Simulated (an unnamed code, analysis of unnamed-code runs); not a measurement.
# V_Cl in AlClO (Pmmn), charge +1, part 2 of 2

How does the lattice of AlClO (Pmmn) respond to V_Cl at charge +1, and which states lie at the filling edge? The model is a cell of 144 host atoms with 1 Cl taken out.

unnamed code; plane-wave PAW DFT, PBEsol; relaxation and single points of a defect supercell at fixed charge in a uniform background.

So far: The structure; Geometry, PBEsol.

**3. Levels and charges at this geometry**

Level of this step: plane-wave PAW DFT, PBEsol; single point of a charged defect supercell on the structure relaxed with PBEsol (unnamed code).

This run also reports how far each state near the gap is spread.

Input file qp1.point/input.yaml:

```yaml
crystal:
  checkpoint: "../qp1.relax_smeared.run"
  host: checkpoint
total_charge: 1
basis:
  ecutwfc: 420
  xc_grid: 2
hamiltonian:
  xc: pbesol
kpoints:
  mp_grid: { grid: [1, 1, 1] }
scf:
  occupations: { method: fermi_dirac, width: 0.01 }
  max_iter: 60
output:
  forces: true
  eigenvalues: true
  charged_corrections:
    epsilon: [3.43, 2.94, 3.12]
    static_epsilon: [9.45, 5.08, 4.65]
    defect_position: [0.5, 0.666667, 0.349181]
  eigenstates: { localisation: true }
  populations: true
  band_densities: [{ bands: [v1, v1] }, { bands: [c1, c1] }]
  write_density: true
  write_potential: true
  volumetric_format: npy
checkpoint:
  read: "../qp1.relax_smeared.run"
  write: "../qp1.point.run"
  compress: false
  write_wavefunctions: false
  write_every: 100000
```

Started as:

```
$ dft run input.yaml --threads 4 --pin off --max-ram 7536MiB --backend cpu --events-out ev --progress --plain --runs-dir out
```

Numbers of over 12 decimals in the logs are rounded to 6 here.

The log of the run:

```text
[...]
crystal.checkpoint: the structure is that of <dir>, a `relax` run, at its step 9: its result, under pbesol at a charge of 1 e; 143 atoms read, 0 with a starting moment; crystal.structure_sha256 for this input is
[...]
Crystal: 143 atoms, lattice volume = 2271.178 Å³
Basis set: ecut = 420 eV, 44383 PW (Γ), exchange–correlation on 180×150×240 points (8 copies of the dense FFT grid, shifted against one another)
Bands: 523, of which v1, the nominal top of the filled ones, is band 380 counted from 1 (379 counted from 0)
Symmetry: 1 space group operations
[...]
k-points: 1
[...]
SCF iter   1: F=—  HF=-102182.068736 eV  |F-HF|=—  |Δ(HF+E_count)|=         —  Δρ=1.76e-6  dr2=7.98e-8  ethr=3.32e-11  ⟨swp⟩=4.0  Hψ=1239  notcnv=0
[...]
SCF iter   2: F=-102182.068736 eV  HF=-102182.068736 eV  |F-HF|=4.05e-8  |Δ(HF+E_count)|=   4.46e-8  Δρ=1.01e-6  dr2=3.39e-8  ethr=1.05e-11  ⟨swp⟩=8.0  Hψ=2904  notcnv=0
SCF 1 converged in 2 iterations: F = -102182.068736 eV  dr2 = 3.39e-8
[...]
WARN: The input density's exchange-correlation potential varies sharply where the density is thin. Do not read a vacuum level from v_tot or v_xc, or from such a field of the output density. [...]
SCF converged after 2 iterations
Free energy (F): -102182.068736 eV
[...]
Internal energy: -102182.068736 eV  (E = F + TS)
E sigma→0 (E₀):  -102182.068736 eV
Fermi energy:    5.437593 eV
[...]
--- Forces (eV/Å), atoms counted from 1 ---
  atom   1  Al    -0.00050604     0.00287518    -0.00150501
  atom   2  Al     0.00054292    -0.00048485    -0.00048675
  [... 50 atoms left out ...]
  atom  53  O     -0.00083214     0.00169171    -0.00061883
  [... 7 atoms left out ...]
  atom  61  Al     0.00420517    -0.00045772     0.00707701
  [... 1 atom left out ...]
  atom  63  Cl    -0.00330539    -0.00004396     0.00073094
  [... 1 atom left out ...]
  atom  65  O      0.00116670    -0.00190561    -0.00121878
  [... 9 atoms left out ...]
  atom  75  Cl    -0.00035972     0.00057385     0.00059286
  [... 13 atoms left out ...]
  atom  89  O      0.00118496     0.00207121     0.00075377
  [... 7 atoms left out ...]
  atom  97  Al    -0.00328600     0.00039344     0.00476771
  [... 2 atoms left out ...]
  atom 100  O     -0.00072788    -0.00202069    -0.00150736
  [... 6 atoms left out ...]
  atom 107  O      0.00000190    -0.00074669     0.00011189
  [... 26 atoms left out ...]
  atom 134  Cl     0.00160984    -0.00008312     0.00093844
  [... 9 atoms left out ...]
  max |Σ_I F_I| component: 1.87e-4 eV/Å
[...]
F Makov-Payne    = n/a  (the rows are of the electrons' constant alone; dft place-levels tells what screens the charge)
[...]
--- Band table (eV) ---
[...]
--- Löwdin populations: 143 sites ---
  site symbol       q [e]
     0     Al      1.8839
     1     Al      1.8807
  [... 50 atoms left out ...]
    52      O      6.8060
  [... 7 atoms left out ...]
    60     Al      1.7631
  [... 1 atom left out ...]
    62     Cl      7.1512
  [... 1 atom left out ...]
    64      O      6.8060
  [... 9 atoms left out ...]
    74     Cl      7.1702
  [... 13 atoms left out ...]
    88      O      6.8060
  [... 7 atoms left out ...]
    96     Al      1.7630
  [... 2 atoms left out ...]
    99      O      6.8060
  [... 6 atoms left out ...]
   106      O      6.7872
  [... 26 atoms left out ...]
   133     Cl      7.1511
  [... 9 atoms left out ...]
  spilling = 0.008308 (of n_electrons = 760.000000)
--- Band densities, each state counted as filled ---
  window                                       electrons  max residual (eV)  cut levels
  bands: [v1, v1]                               2.000000             2.8e-9           0
  bands: [c1, c1]                               2.000000             2.4e-4           0
```

Run time: 14 s. Hardware: 4 threads of Intel Xeon 6975P-C (Granite Rapids), shared host; peak memory 3.3 GiB.

States next to the filling edge at the first k-point, on the run's own zero (eigenstates.tsv). The participation number counts the atoms that a state is spread over, of 143; bands count from 0.

| spin | band | energy (eV) | occupation | participation | largest share on | share |
| --- | --- | --- | --- | --- | --- | --- |
| both | 374 | 3.062 | 2.00 | 17.1 | Cl21 | 0.09 |
| both | 375 | 3.062 | 2.00 | 17.3 | Cl45 | 0.08 |
| both | 376 | 3.093 | 2.00 | 18.9 | Cl93 | 0.07 |
| both | 377 | 3.096 | 2.00 | 16.8 | Cl4 | 0.10 |
| both | 378 | 3.267 | 2.00 | 13.0 | Cl4 | 0.08 |
| both | 379 | 3.274 | 2.00 | 13.0 | Cl9 | 0.08 |
| both | 380 | 7.597 | 0.00 | 10.2 | Al61 | 0.19 |
| both | 381 | 8.806 | 0.00 | 93.9 | Al61 | 0.04 |
| both | 382 | 9.474 | 0.00 | 87.2 | Al92 | 0.04 |
| both | 383 | 9.502 | 0.00 | 57.0 | Al25 | 0.06 |
| both | 384 | 9.568 | 0.00 | 13.0 | Al61 | 0.12 |

Under PBEsol at the zone centre alone, the highest filled state is spread over 13 of 143 atoms, and the lowest empty one, 4.32 eV above it, is spread over 10 of 143 atoms.

Löwdin populations of the atoms near the centre, and their excess over far atoms of the same element, which can also hold differences between inequivalent host sites (the log counts sites from 0):

| atom | distance from the centre (Å) | electrons | excess |
| --- | --- | --- | --- |
| Al61 | 2.51 | 1.763 | -0.118 |
| Al97 | 2.52 | 1.763 | -0.118 |
| O107 | 2.69 | 6.787 | -0.016 |
| Cl63 | 2.96 | 7.151 | -0.022 |
| Cl134 | 2.96 | 7.151 | -0.022 |
| O53 | 3.21 | 6.806 | 0.002 |
| O65 | 3.21 | 6.806 | 0.002 |
| O89 | 3.21 | 6.806 | 0.002 |

Smooth density of the highest filled band in the ac plane at fractional y = 0.667, through the centre, with atoms of Al and Cl and O within 0.45 Å of it.

Ten steps, logarithmic in the rise over the least value, from '0' (0.00 × 1e-3 Å⁻³) to '9' (7.56 × 1e-3 Å⁻³), each cell a mean:
```
00000000000000000000000000000000000
21100011221100011211000011211000011
76410035775310136775200246764200257
98520147997410158997300268996300379
65310025665200035664100136664100146
10000000110000000110000000100000001
00000000000000000000000000000000000
00000000000000000000000000000000000
00000000000000000000000000000000000
00000000000000000000000000000000000
00000000000000000000000000000000000
00000000000000000000000000000000000
00000000000000000000000000000000000
00000000000000000000000000000000000
00000000000000000000000000000000000
00000000000000000000000000000000000
00000000000000000000000000000000000
00000000000000000000000000000000000
00000000000000000000000000000000000
00000000000000000000000000000000000
00000000000000000000000000000000000
00000000000000000000000000000000000
10000000110000000110000000100000001
41000000330000001430000001420000002
```
Columns run along a (12.6 Å), rows up along c (16.6 Å). Atoms in or near the plane, at fractional coordinates: Al at (0.12, 0.45), Cl at (0.00, 0.35), O at (0.00, 0.02), Al at (0.13, 0.95), Cl at (0.00, 0.85), O at (0.00, 0.52), Al at (0.36, 0.46), Cl at (0.26, 0.35), O at (0.25, 0.02), Al at (0.38, 0.95), Cl at (0.25, 0.85), O at (0.25, 0.53), Al at (0.64, 0.46), O at (0.50, 0.02) and more.

Smooth density of the lowest empty band in the ac plane at fractional y = 0.667, through the centre, with atoms of Al and Cl and O within 0.45 Å of it.

Ten steps, logarithmic in the rise over the least value, from '0' (0.00 Å⁻³) to '9' (0.16 Å⁻³), each cell a mean:
```
00000000000000000000000000000000000
00000000000000000000000000000000000
00000000000000000000000000000000000
00000000000000000000000000000000000
00000000000000000000000000000000000
00000000000000000000000000000000000
00000000000000000000000000000000000
00000000000000000000000000000000000
00000000000000011221000000000000000
00000000000001233443210000000000000
00000000010012234654321101100000000
10001100231122117994122202300111001
00011110000233446985533310000111000
00123331121257998889986412202332100
42135542476368998889997447623554214
21034455446425677777764255455543202
00022344302102344444432022134332100
00001111100001122222211000011111000
00000000000000000000000000000000000
00000000000000000000000000000000000
00000000000000000000000000000000000
00000000000000000000000000000000000
00000000000000000000000000000000000
00000000000000000000000000000000000
```
Columns run along a (12.6 Å), rows up along c (16.6 Å). Atoms in or near the plane, at fractional coordinates: Al at (0.12, 0.45), Cl at (0.00, 0.35), O at (0.00, 0.02), Al at (0.13, 0.95), Cl at (0.00, 0.85), O at (0.00, 0.52), Al at (0.36, 0.46), Cl at (0.26, 0.35), O at (0.25, 0.02), Al at (0.38, 0.95), Cl at (0.25, 0.85), O at (0.25, 0.53), Al at (0.64, 0.46), O at (0.50, 0.02) and more.

Electrostatic potential energy in the ac plane at fractional y = 0.667, through the centre, with atoms of Al and Cl and O within 0.45 Å of it. With pseudopotentials it is smooth inside the atoms' cores, unlike the true potential.

Values in eV, 13 rows by 16 columns, each cell a mean:
```
  1  -9  -8  -2   1  -9  -8  -2   1  -9  -8  -2   1  -9  -8  -2
-24  -1   0 -18 -24  -2   0 -18 -24  -2   0 -18 -24  -1   0 -18
-11   7   9  -6 -11   7   9  -6 -11   7   9  -6 -11   7   9  -6
 11  11  11  11  11  11  11  11  11  11  11  11  11  11  11  11
 10  10  10  10  10  10  10  10  10  10  10  10  10  10  10  10
 -5   8   8  -3  -5   7   7   4   1   7   7  -1  -7   8   8   0
-16  -5  -6 -12 -15  -7  -7 -16 -22  -6  -7 -12 -16  -5  -6 -12
 -4  -7  -7  -2  -7  -7  -6   3   5  -5  -6  -8  -3  -7  -7  -4
-34   2   7 -16 -37  -4   8   8   9   8   3 -32 -26   6   6 -25
  8  10  10   9   7  10  10  10  10  10  10   8   8  10  10   8
 11  11  11  11  11  11  11  11  11  11  11  11  11  11  11  11
 10  10  10  10  10  10  10  10  10  10  10  10  10  10  10  10
-23   4   4 -14 -23   4   4 -14 -23   4   4 -14 -23   4   4 -14
```
Columns run along a (12.6 Å; values clipped at the 3rd and 97th percentile), rows up along c (16.6 Å). Atoms in or near the plane, at fractional coordinates: Al at (0.12, 0.45), Cl at (0.00, 0.35), O at (0.00, 0.02), Al at (0.13, 0.95), Cl at (0.00, 0.85), O at (0.00, 0.52), Al at (0.36, 0.46), Cl at (0.26, 0.35), O at (0.25, 0.02), Al at (0.38, 0.95), Cl at (0.25, 0.85), O at (0.25, 0.53), Al at (0.64, 0.46), O at (0.50, 0.02) and more.

From the caveats of place-levels on the PBEsol run of this state at the zone centre alone, each cut to its opening words:

- charge +1: its only k-point is the zone centre, where a defect's energies can be off by tenths of an eV or more
- charge +1: its alignment with the host at atomic sites is doubtful: the mean over the far sites moves by -0.1608 eV from their farther parts to their nearer, more than [...]
- charge +1: the far atoms show a dipole or second moment of the defect's charge, for which the correction takes or leaves out 0.051 eV: further moments aren't read, and [...]

**4. Outcome**

| Property | Result |
| --- | --- |
| charge | +1 |
| total moment | none, the run has no spin polarisation |
| energy gained in the first finished relaxation of this state as set up | 6.79 eV, from the randomly displaced start |
| largest displacement from the ideal sites | 0.22 Å |
| atoms nearest to the centre | Al 2.51, Al 2.52, O 2.69, Cl 2.96, Cl 2.96, O 3.21, O 3.21, O 3.21, O 3.21 Å |
| correction by place-levels, image charge and alignment (PBEsol) | 0.09 eV |
| highest filled state at the first k-point | spread over 13 of 143 atoms |
| lowest empty state at the first k-point | 4.32 eV above it, spread over 10 of 143 atoms |

What this shows: At charge +1 the cell relaxes by 6.79 eV from its start (a figure that depends in part on that start) in its first finished relaxation; after the last one (PBEsol) atoms stand up to 0.22 Å from the ideal sites; at the first k-point the highest filled state is spread over 13 of 143 atoms and the lowest empty one lies 4.32 eV above it. place-levels (PBEsol) holds charge +1 at 0 μB, and puts (+1/0) at 3.56 eV above the valence top, with a gap of 5.66 eV. The energy fell by 6.793 eV from the randomly displaced start; against the sites as typed, Al97 ends farthest off, by 0.22 Å, once the mean shift is taken out. Against a neutral run at the same places, place-levels reads the difference in charge as narrow (1.94 Å where it is widest against the cell, wide from 2.17 Å); the carrier so read can be that of either run. Limits: sampling at the zone centre alone can move energies of charged and open-shell states by tenths of an eV or more in cells of this size; PBEsol makes the gap too small and tends to spread out bound carriers.

[Logs are printed without paths, hosts, clocks, repeated set-up lines and the standing remarks that a program may print on its own settings, such as how far it seeks lower states.]

[Hosts, paths, dates, database ids (printed as entryN), source tags and the programs' standing remarks are cut or masked in the printed files.]

[A defect's name tells the site on which it was built; relaxed atoms can leave that site.]

[For some hosts the program warned that the k-mesh of the response run may be too coarse for force constants and the static dielectric constant; such warnings are not shown here.]
